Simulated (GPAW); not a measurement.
Computed results, one entry a study.

```cif
data_k
_symmetry_space_group_name_H-M 'Im-3m'
_symmetry_Int_Tables_number 229
_cell_length_a 5.2250
_cell_length_b 5.2250
_cell_length_c 5.2250
_cell_angle_alpha 90.000
_cell_angle_beta 90.000
_cell_angle_gamma 90.000
_cell_volume 142.65
loop_
_atom_site_label
_atom_site_type_symbol
_atom_site_symmetry_multiplicity
_atom_site_Wyckoff_symbol
_atom_site_fract_x
_atom_site_fract_y
_atom_site_fract_z
_atom_site_occupancy
K1 K 2 a 0.00000 0.00000 0.00000 1
_calc_subject 'K: plasmons and their dispersion'
_calc_method 'DFT, PBE, plane-wave PAW (GPAW data sets), scalar-relativistic, RPA, finite momentum transfer (and 3 further levels or steps)'
_calc_program 'GPAW 26.7.0'
_calc_settings_of_one_run 'response mesh 16×16×16, line width 0.2 eV, local field cutoff 30 eV, cutoff 500 eV, momentum 0.213 Å⁻¹, RPA kernel'
_calc_cost '4 runs, 9.9 min in all on 1 thread of Arm Neoverse V1, shared host (the runs of this entry)'
_calc_notes 'The database entry behind the starting cell lists a temperature near 5 K.'
_calc_centre_of_weight_of_the_strongest_loss_peak_in_the_window '3.82 eV'
_calc_centre_of_weight_of_the_strongest_loss_peak_in_the_window '3.74 eV'
```

[Machine, clock and banner lines and Python warnings are left out of the logs.]

[Logs are printed without paths, hosts, clocks, repeated set-up lines and the standing remarks that a program may print on its own settings, such as how far it seeks lower states.]

[Hosts, paths, dates, database ids (printed as entryN), source tags and the programs' standing remarks are cut or masked in the printed files.]
